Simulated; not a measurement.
# Na2H2Pd (model structure): what the settings do to the optical spectrum, part 2 of 2

Aim: to see which settings the spectrum of Na2H2Pd (model structure) depends on, and what each costs. The structure is a model built here, which may or may not match a known phase.

DFT, PBE, plane-wave PAW, default files, scalar-relativistic, independent-particle optical response without local fields.

So far. Step 4 (Functional PBEsol): The strongest peak, at 5.96 eV before, now lies at 1.56 eV (another peak of like height takes the lead), at about the same cost. Step 5 (Line width, 0.2 eV): The strongest peak, at 5.96 eV before, now lies at 1.57 eV (another peak of like height takes the lead), at about the same cost.

**8. Spin-orbit coupling**

Does spin-orbit coupling matter here? It needs spinor wave functions, so it costs several times more.

This step: DFT, PBE, plane-wave PAW, default files, with spin-orbit coupling, independent-particle optical response without local fields.

Input file input.yaml:

```yaml
crystal:
  lattice:
    - [3.5303208313, 0.0, 0.0]
    - [3.5303208313, 3.5303208313, 0.0]
    - [0.0, 0.0, 18.4]
  atoms:
    - { symbol: Pd, position: [0.0, 0.0, 0.5] }
    - { symbol: Na, position: [0.0, 0.5, 0.414150887] }
    - { symbol: Na, position: [0.0, 0.5, 0.585849113] }
    - { symbol: H, position: [0.0, 0.0, 0.4075708304] }
    - { symbol: H, position: [0.0, 0.0, 0.5924291696] }
kpoints:
  mp_grid: { grid: [14, 14, 1] }
scf:
  occupations: { method: fermi_dirac, width: 0.05 }
hamiltonian:
  xc: pbe
  pseudopotentials: { kind: paw_fr }
magnetization:
  noncollinear: true
  spin_orbit: true
output:
  optics:
    e_range: [0, 15]
    de: 0.05
    sigma: 0.1
    drude_damping: 0.1
    nscf_kmesh: { grid: [20, 20, 1] }
    bands: { spectra_wanted_up_to: 15 }
```

On the command line:

```console
dft run input.yaml --threads 4 --pin off --max-ram 8192MiB --backend cpu --events-out ev --progress --plain --runs-dir out
```

The job ended after 12 min (4 threads of Intel Xeon 6975P-C (Granite Rapids), shared host; peak memory 6.1 GiB).

Read-outs, printed or worked out from the files:

| Property | Result |
| --- | --- |
| strongest absorbance peak | 5.962 eV |
| peak absorbance | 7.751 % |
| bands summed | 162 |
| spectra valid up to | 21.76 eV |
| program's estimate of the k-sum error in Im epsilon | 0.33 % |
| electrons in the f-sum | 13.19 |

The absorbance of the free sheet has structure finer than the step of the table below, so its rows give means over 0.25 eV, whole bins alone (the curve runs from 0.3 to 15 eV). Peaks (eV: height): base run 1.600: 7.68, 5.950: 7.77, 7.800: 5.23, 10.500: 5.74; spin-orbit coupling 1.600: 7.66, 5.950: 7.72, 7.800: 5.04, 10.450: 5.48.

The runs together. Absorbance of the free sheet against photon energy; means over each step:

```
photon energy (eV)  base run (%)  spin-orbit coupling (%)
              0.50          2.49                     2.61
              0.75          5.06                     5.09
              1.00          5.56                     5.51
              1.25          5.75                     5.75
              1.50          6.83                     6.85
              1.75          5.79                     5.59
              2.00          3.36                     3.29
              2.25          2.49                     2.47
              2.50          2.03                     2.00
              2.75          1.90                     1.87
              3.00          2.19                     2.31
              3.25          2.01                     1.97
              3.50          1.81                     1.82
              3.75          1.78                     1.79
              4.00          1.43                     1.43
              4.25          1.13                     1.18
              4.50          1.15                     1.18
              4.75          1.17                     1.18
              5.00          1.21                     1.18
              5.25          1.24                     1.26
              5.50          1.25                     1.31
              5.75          2.82                     2.76
              6.00          6.69                     6.68
              6.25          4.47                     4.48
              6.50          3.69                     3.69
              6.75          3.25                     3.28
              7.00          3.10                     3.09
              7.25          3.97                     3.93
              7.50          4.46                     4.48
              7.75          4.92                     4.90
              8.00          3.93                     3.98
              8.25          3.53                     3.51
              8.50          3.80                     3.84
              8.75          4.10                     4.17
              9.00          4.57                     4.60
              9.25          4.91                     4.82
              9.50          4.87                     4.83
              9.75          4.60                     4.64
             10.00          4.70                     4.70
             10.25          4.85                     4.90
             10.50          5.55                     5.39
             10.75          5.20                     5.25
             11.00          5.00                     5.02
             11.25          4.80                     4.64
             11.50          3.59                     3.53
             11.75          3.08                     3.16
             12.00          2.98                     3.07
             12.25          2.92                     2.95
             12.50          3.03                     3.03
             12.75          2.83                     2.85
             13.00          2.97                     2.95
             13.25          3.04                     3.03
             13.50          2.95                     2.98
             13.75          2.99                     2.95
             14.00          2.80                     2.78
             14.25          2.72                     2.72
             14.50          2.86                     2.88
             14.75          3.20                     3.20
```

The strongest peak stays at 5.96 eV, at 17 times the base run's time.

**9. Runs side by side**

Missteps, static runs and runs along another axis are left out of this table.

Times are for 4 threads of Intel Xeon 6975P-C (Granite Rapids), shared host. Results by setting:

```
no.                  run  strongest absorbance peak (eV)    time  memory (GiB)
  1             spectrum                           5.958    41 s           2.5
  2    functional PBEsol                           1.561    41 s           2.5
  3   line width, 0.2 eV                           1.573    39 s           2.5
  4  spin-orbit coupling                           5.962  12 min           6.1
```

**10. What came out**

| Quantity | Value |
| --- | --- |
| strongest absorbance peak | 5.96 eV |
| peak absorbance | 7.79 % |

What this shows: In the base run the highest peak of the absorbance, the carriers’ rise at the lowest energies apart, is 7.8 % of normally incident light, at 5.96 eV (E ∥ x, up to 15 eV). The carriers' damping of 0.1 eV is typed, not computed; it shapes the response at the lowest energies. In the base run the cell is 18.4 Å high, and the in-plane polarisability is (ε − 1) times that height over 4π; a run in another cell uses its own height. The Fermi-Dirac width of 0.05 eV acts as an electron temperature of 580 K in the carriers' term.

[Logs are printed without paths, hosts, clocks, repeated set-up lines and the standing remarks that a program may print on its own settings, such as how far it seeks lower states.]

[Hosts, paths, dates, database ids (printed as entryN), source tags and the programs' standing remarks are cut or masked in the printed files.]
